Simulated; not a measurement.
## Sr2GaSbO6: convergence and level of theory in optics

How far do the settings move the optical read-outs of Sr2GaSbO6?

Method: DFT, PBE, plane-wave PAW, default files, scalar-relativistic, independent-particle optical response without local fields.

Report form: the programs' logs are mostly left out.

**1. Set-up**

Symmetry: Fm-3m, No. 225, cubic system. Conventional cell: a = 7.977 Å, b = 7.977 Å, c = 7.977 Å, α = 90.00°, β = 90.00°, γ = 90.00°. Nearest to Sb lie 6 O at 1.99 Å. Nearest to Sr lie 12 O at 2.82 Å. Nearest to Ga lie 6 O at 2.00 Å. O has 1 Sb at 1.99 Å and 1 Ga at 2.00 Å and 4 Sr at 2.82 Å nearest. Farther neighbours and most contacts between anions are not listed.

**2. Spectrum**

The spectrum is a sum over vertical transitions between filled and empty bands at the fixed density, so many empty bands are needed.

Contents of input.yaml:

```yaml
crystal:
  lattice:
    - [0.0, 3.988719, 3.988719]
    - [3.988719, 0.0, 3.988719]
    - [3.988719, 3.988719, 0.0]
  atoms:
    - { symbol: Sb, position: [0.5, 0.5, 0.5] }
    - { symbol: Sr, position: [0.75, 0.75, 0.75] }
    - { symbol: Sr, position: [0.25, 0.25, 0.25] }
    - { symbol: Ga, position: [0.0, 0.0, 0.0] }
    - { symbol: O, position: [0.250112, 0.749888, 0.749888] }
    - { symbol: O, position: [0.250112, 0.749888, 0.250112] }
    - { symbol: O, position: [0.749888, 0.250112, 0.250112] }
    - { symbol: O, position: [0.749888, 0.749888, 0.250112] }
    - { symbol: O, position: [0.250112, 0.250112, 0.749888] }
    - { symbol: O, position: [0.749888, 0.250112, 0.749888] }
kpoints:
  mp_grid: { grid: [5, 5, 5] }
scf:
  occupations: { method: fixed }
hamiltonian:
  xc: pbe
  pseudopotentials: { kind: paw }
output:
  optics:
    e_range: [0, 15]
    de: 0.05
    sigma: 0.1
    nscf_kmesh: { grid: [6, 6, 6] }
    bands: { spectra_wanted_up_to: 15 }
```

Launch:

```bash
$ dft run input.yaml --threads 4 --pin off --max-ram 8192MiB --backend cpu --events-out ev --progress --plain --runs-dir out
```

Run time: 82 s. Hardware: 4 threads of Arm Neoverse N1, shared host; peak memory 1.2 GiB; 4 min of CPU time.

Numbers from this step:

* electronic dielectric constant ε∞, mean over x, y and z (by symmetry where fewer were run): 4.665
* absorption onset, first axis (α over 10⁴ cm⁻¹, or the direct gap if that lies higher): 1.583 eV
* main peak of Im epsilon, first axis: 7.659 eV
* photocurrent from vertical transitions in a film 500 nm thick on a perfect mirror (two passes), AM1.5G, no front reflection, all carriers collected: 26.53 mA/cm²
* least direct gap on the mesh: 0.7454 eV
* bands summed: 91
* spectra valid up to: 25.10 eV
* program's estimate of the k-sum error in Im epsilon: 0.1 %
* electrons in the f-sum: 46.13

The Im ε, any direction has structure finer than the step of the table below, so its rows give means over 0.5 eV, whole bins alone (the curve runs from 0 to 15 eV). Peaks (eV: height): 7.65: 6.84, 10.70: 3.40, 12.95: 3.42.

The Im ε, any direction by photon energy; means over each step:

```csv
photon energy (eV),"Im ε, any direction"
1.0,2.8e-4
1.5,0.209
2.0,0.863
2.5,0.966
3.0,0.977
3.5,0.989
4.0,1.03
4.5,1.18
5.0,1.08
5.5,1.06
6.0,2.70
6.5,3.05
7.0,3.91
7.5,6.05
8.0,5.74
8.5,4.97
9.0,5.14
9.5,4.20
10.0,2.98
10.5,2.82
11.0,2.57
11.5,2.77
12.0,1.90
12.5,2.26
13.0,3.10
13.5,2.53
14.0,1.79
14.5,1.40
```

**3. Bands of the ground state alone**

Transitions reach only as high as the empty bands summed, and the bands left out also lower the static response.

input.yaml, as its differences from that of step 2:

```diff
@@ -20,2 +20,3 @@
   occupations: { method: fixed }
+  n_extra_bands: 22
 hamiltonian:
@@ -29,2 +30,2 @@
     nscf_kmesh: { grid: [6, 6, 6] }
-    bands: { spectra_wanted_up_to: 15 }
+    bands: scf
```

It took 43 s on 4 threads; peak memory 1.1 GiB; 2 min of CPU time.

Read-outs, printed or worked out from the files:

| Property | Result |
| --- | --- |
| electronic dielectric constant ε∞, mean over x, y and z (by symmetry where fewer were run) | 4.213 |
| absorption onset, first axis (α over 10⁴ cm⁻¹, or the direct gap if that lies higher) | 1.577 eV |
| main peak of Im epsilon, first axis | 7.660 eV |
| photocurrent from vertical transitions in a film 500 nm thick on a perfect mirror (two passes), AM1.5G, no front reflection, all carriers collected | 26.78 mA/cm² |
| bands summed | 64 |
| spectra valid up to | 12.78 eV |
| program's estimate of the k-sum error in Im epsilon | 0.21 % |
| electrons in the f-sum | 31.81 |

The runs together. Im ε against photon energy; read off at these points:

```csv
photon energy (eV),base run,bands of the ground state alone
1.00,2.5e-4,2.5e-4
1.50,0.0768,0.0822
2.00,0.884,0.887
2.50,0.969,0.969
3.00,0.976,0.977
3.50,0.988,0.988
4.00,1.03,1.03
4.50,1.17,1.17
5.00,1.09,1.09
5.50,0.864,0.865
6.00,2.76,2.76
6.50,2.95,2.95
7.00,3.78,3.78
7.50,6.09,6.09
7.65,6.84,6.85
8.00,5.68,5.69
8.50,4.88,4.89
9.00,5.27,5.28
9.50,4.08,4.08
10.00,2.92,2.92
10.50,2.88,2.88
10.70,3.40,3.40
11.00,2.38,2.38
11.50,2.89,2.88
12.00,1.78,1.78
12.50,2.38,2.38
13.00,3.38,-
13.50,2.51,-
14.00,1.78,-
14.50,1.44,-
15.00,1.25,-
```

ε∞ goes from 4.66 to 4.21, the least direct gap stays at 0.745 eV, the onset stays at 1.58 eV and the main peak stays at 7.66 eV, in 53 % of the base run's time. This run lacks the estimate for the higher bands; the summed bands alone gave 4.54 in the other.

**4. Coarser mesh, 3×3×3**

The spectrum is a sum over the zone, so the mesh is the first thing to converge.

input.yaml, as its differences from that of step 3:

```diff
@@ -20,3 +20,2 @@
   occupations: { method: fixed }
-  n_extra_bands: 22
 hamiltonian:
@@ -29,3 +28,3 @@
     sigma: 0.1
-    nscf_kmesh: { grid: [6, 6, 6] }
-    bands: scf
+    nscf_kmesh: { grid: [3, 3, 3] }
+    bands: { spectra_wanted_up_to: 15 }
```

Elapsed: 27 s, on 4 threads; peak memory 0.89 GiB; 65 s of CPU time.

This step gave:

| Item | Value |
| --- | --- |
| electronic dielectric constant ε∞, mean over x, y and z (by symmetry where fewer were run) | 4.666 |
| absorption onset, first axis (α over 10⁴ cm⁻¹, or the direct gap if that lies higher) | 1.579 eV |
| main peak of Im epsilon, first axis | 7.656 eV |
| photocurrent from vertical transitions in a film 500 nm thick on a perfect mirror (two passes), AM1.5G, no front reflection, all carriers collected | 26.64 mA/cm² |
| bands summed | 90 |
| spectra valid up to | 24.58 eV |
| program's estimate of the k-sum error in Im epsilon | 0.36 % |
| electrons in the f-sum | 45.86 |

The Im ε has structure finer than the step of the table below, so its rows give means over 0.5 eV, whole bins alone (the curve runs from 0 to 15 eV). Peaks (eV: height): base run 7.65: 6.84, 10.70: 3.40, 12.95: 3.42; coarser mesh, 3×3×3 7.65: 6.85, 10.70: 3.37, 12.95: 3.44.

The runs together. Table of Im ε by photon energy; means over each step:

```
photon energy (eV)  base run  coarser mesh, 3×3×3
               1.0    2.8e-4               2.9e-4
               1.5     0.209                0.211
               2.0     0.863                0.864
               2.5     0.966                0.965
               3.0     0.977                0.977
               3.5     0.989                0.988
               4.0      1.03                 1.03
               4.5      1.18                 1.18
               5.0      1.08                 1.08
               5.5      1.06                 1.06
               6.0      2.70                 2.69
               6.5      3.05                 3.05
               7.0      3.91                 3.92
               7.5      6.05                 6.05
               8.0      5.74                 5.73
               8.5      4.97                 4.98
               9.0      5.14                 5.14
               9.5      4.20                 4.20
              10.0      2.98                 2.99
              10.5      2.82                 2.82
              11.0      2.57                 2.59
              11.5      2.77                 2.75
              12.0      1.90                 1.90
              12.5      2.26                 2.26
              13.0      3.10                 3.10
              13.5      2.53                 2.53
              14.0      1.79                 1.80
              14.5      1.40                 1.40
```

ε∞ hardly moves (4.665 to 4.666), the least direct gap stays at 0.745 eV, the onset stays at 1.58 eV and the main peak stays at 7.66 eV, in 33 % of the base run's time.

**5. Norm-conserving files**

Norm-conserving potentials need a higher cutoff and treat the core region otherwise than PAW, so they check the potentials.

This step: DFT, PBE, plane waves, norm-conserving files, scalar-relativistic, independent-particle optical response without local fields.

input.yaml, as its differences from that of step 4:

```diff
@@ -22,3 +22,3 @@
   xc: pbe
-  pseudopotentials: { kind: paw }
+  pseudopotentials: { kind: nc }
 output:
@@ -28,3 +28,3 @@
     sigma: 0.1
-    nscf_kmesh: { grid: [3, 3, 3] }
+    nscf_kmesh: { grid: [6, 6, 6] }
     bands: { spectra_wanted_up_to: 15 }
```

Elapsed: 3.6 min, on 4 threads; peak memory 2 GiB.

Numbers from this step:

```
electronic dielectric constant ε∞, mean over x, y and z (by symmetry where fewer were run)                                                          : 4.692
absorption onset, first axis (α over 10⁴ cm⁻¹, or the direct gap if that lies higher)                                                               : 1.574 eV
main peak of Im epsilon, first axis                                                                                                                 : 7.659 eV
photocurrent from vertical transitions in a film 500 nm thick on a perfect mirror (two passes), AM1.5G, no front reflection, all carriers collected : 26.84 mA/cm²
least direct gap on the mesh                                                                                                                        : 0.7323 eV
bands summed                                                                                                                                        : 91
spectra valid up to                                                                                                                                 : 25.13 eV
program's estimate of the k-sum error in Im epsilon                                                                                                 : 0.13 %
electrons in the f-sum                                                                                                                              : 46.95
```

The Im ε has structure finer than the step of the table below, so its rows give means over 0.5 eV, whole bins alone (the curve runs from 0 to 15 eV). Peaks (eV: height): base run 7.65: 6.84, 10.70: 3.40, 12.95: 3.42; norm-conserving files 7.65: 6.86, 10.65: 3.37, 12.95: 3.46.

The runs together. Table of Im ε by photon energy; means over each step:

```
photon energy (eV)  base run  norm-conserving files
               1.0    2.8e-4                 3.1e-4
               1.5     0.209                  0.222
               2.0     0.863                  0.868
               2.5     0.966                  0.964
               3.0     0.977                  0.975
               3.5     0.989                  0.986
               4.0      1.03                   1.03
               4.5      1.18                   1.18
               5.0      1.08                   1.07
               5.5      1.06                   1.07
               6.0      2.70                   2.69
               6.5      3.05                   3.02
               7.0      3.91                   3.90
               7.5      6.05                   6.06
               8.0      5.74                   5.75
               8.5      4.97                   5.01
               9.0      5.14                   5.17
               9.5      4.20                   4.21
              10.0      2.98                   2.98
              10.5      2.82                   2.82
              11.0      2.57                   2.58
              11.5      2.77                   2.76
              12.0      1.90                   1.91
              12.5      2.26                   2.28
              13.0      3.10                   3.13
              13.5      2.53                   2.53
              14.0      1.79                   1.79
              14.5      1.40                   1.42
```

ε∞ goes from 4.66 to 4.69, the least direct gap goes from 0.745 to 0.732 eV, the onset goes from 1.58 to 1.57 eV and the main peak stays at 7.66 eV, at 2.6 times the base run's time.

**6. A changed input**

In this try the input is made faulty on purpose, to show what that does.

This step: DFT, PBE, plane-wave PAW, default files, scalar-relativistic, independent-particle optical response without local fields.

input.yaml, as its differences from that of step 5:

```diff
@@ -20,5 +20,6 @@
   occupations: { method: fixed }
+  max_iter: 60
 hamiltonian:
   xc: pbe
-  pseudopotentials: { kind: nc }
+  pseudopotentials: { kind: paw }
 output:
@@ -30 +31,2 @@
     bands: { spectra_wanted_up_to: 15 }
+    scheme: cold
```

It took 0.02 s on 4 threads; peak memory 0.09 GiB.

The run ended with an error.

The fault put into the input: cold smearing asked as the line shape (output.optics.scheme = "cold").

The base run's input doesn't have this fault.

**7. Sum at the mesh points, shifted, 6×6×6**

Without k·p interpolation the sum runs over the mesh points alone, as most programs do it; it is cheaper and noisier.

input.yaml, as its differences from that of step 6:

```diff
@@ -20,3 +20,2 @@
   occupations: { method: fixed }
-  max_iter: 60
 hamiltonian:
@@ -29,4 +28,4 @@
     sigma: 0.1
-    nscf_kmesh: { grid: [6, 6, 6] }
+    nscf_kmesh: { grid: [6, 6, 6], shift: [0.5, 0.5, 0.5] }
+    kdotp_interpolation: "off"
     bands: { spectra_wanted_up_to: 15 }
-    scheme: cold
```

Wall time 39 s (4 threads); peak memory 0.75 GiB.

This step gave:

| Quantity | Value |
| --- | --- |
| electronic dielectric constant ε∞, mean over x, y and z (by symmetry where fewer were run) | 4.664 |
| least direct gap on the mesh | 1.018 eV |
| bands summed | 89 |
| spectra valid up to | 24.43 eV |
| electrons in the f-sum | 45.51 |

The sum runs over mesh points 0.23 Å⁻¹ apart with no interpolation, so peaks are partly noise of the mesh and static values carry its error.

The Im ε has structure finer than the step of the table below, so its rows give means over 0.5 eV, whole bins alone (the curve runs from 0 to 15 eV). Peaks (eV: height): base run 7.65: 6.84, 10.70: 3.40, 12.95: 3.42; sum at the mesh points, shifted, 6×6×6 1.80: 1.82, 2.35: 2.54, 6.10: 3.76, 7.70: 7.80, 10.75: 3.69, 11.45: 3.35, 12.95: 3.44.

The runs together. Table of Im ε by photon energy; means over each step:

```csv
photon energy (eV),base run,"sum at the mesh points, shifted, 6×6×6"
1.0,2.8e-4,3.9e-4
1.5,0.209,0.147
2.0,0.863,0.698
2.5,0.966,1.27
3.0,0.977,0.764
3.5,0.989,1.30
4.0,1.03,0.749
4.5,1.18,1.32
5.0,1.08,0.980
5.5,1.06,1.15
6.0,2.70,2.77
6.5,3.05,3.04
7.0,3.91,3.94
7.5,6.05,6.06
8.0,5.74,5.61
8.5,4.97,5.03
9.0,5.14,5.05
9.5,4.20,4.26
10.0,2.98,2.96
10.5,2.82,2.86
11.0,2.57,2.50
11.5,2.77,2.88
12.0,1.90,1.84
12.5,2.26,2.29
13.0,3.10,3.08
13.5,2.53,2.59
14.0,1.79,1.70
14.5,1.40,1.39
```

ε∞ stays at 4.66 and the least direct gap goes from 0.745 to 1.02 eV, in 48 % of the base run's time.

**8. Runs side by side**

Missteps, static runs and runs along another axis are left out of this table.

Times are for 4 threads of Arm Neoverse N1, shared host. Results by setting:

```csv
no.,run,least direct gap on the mesh (eV),"electronic dielectric constant ε∞, mean over x, y and z (by symmetry where fewer were run)",time,memory (GiB)
1,spectrum,0.7454,4.665,82 s,1.2
2,bands of the ground state alone,0.7454,4.213,43 s,1.1
3,"coarser mesh, 3×3×3",0.7454,4.666,27 s,0.89
4,norm-conserving files,0.7323,4.692,3.6 min,2.0
5,"sum at the mesh points, shifted, 6×6×6 (k not converged)",1.018,4.664,39 s,0.75
```

**9. Summary of results**

- electronic dielectric constant ε∞, mean over x, y and z (by symmetry where fewer were run) (independent particles): 4.66
- absorption onset, first axis (α over 10⁴ cm⁻¹, or the direct gap if that lies higher): 1.58 eV
- main peak of Im epsilon, first axis: 7.66 eV
- photocurrent from vertical transitions in a film 500 nm thick on a perfect mirror (two passes), AM1.5G, no front reflection, all carriers collected: 26.5 mA/cm²

In words: ε∞, missteps apart, moves most in “bands of the ground state alone, against the summed bands alone” (-7 %). It changes by under 1 % in “norm-conserving files”, “coarser mesh, 3×3×3” and “sum at the mesh points, shifted, 6×6×6”. The absorption coefficient passes 10⁴ cm⁻¹ only at 1.58 eV, 0.84 eV above the least direct gap: the lowest transitions are weak or forbidden for this polarisation, or few states take part. Across the runs of step 8 the least direct gap on the mesh runs from 0.732 eV (norm-conserving files) to 1.02 eV (sum at the mesh points, shifted, 6×6×6 (k not converged)), while the wall time spans a factor of 8.0. Excitons and phonon-assisted transitions are missing, and so are local fields; PBE gaps are as a rule too small, which pulls the onset down and ε∞ up. In the base run ε includes the program's bounded estimate of what the bands above those summed add. Spin-orbit coupling is left out although heavy atoms are present.

[Logs are printed without paths, hosts, clocks, repeated set-up lines and the standing remarks that a program may print on its own settings, such as how far it seeks lower states.]

[Hosts, paths, dates, database ids (printed as entryN), source tags and the programs' standing remarks are cut or masked in the printed files.]
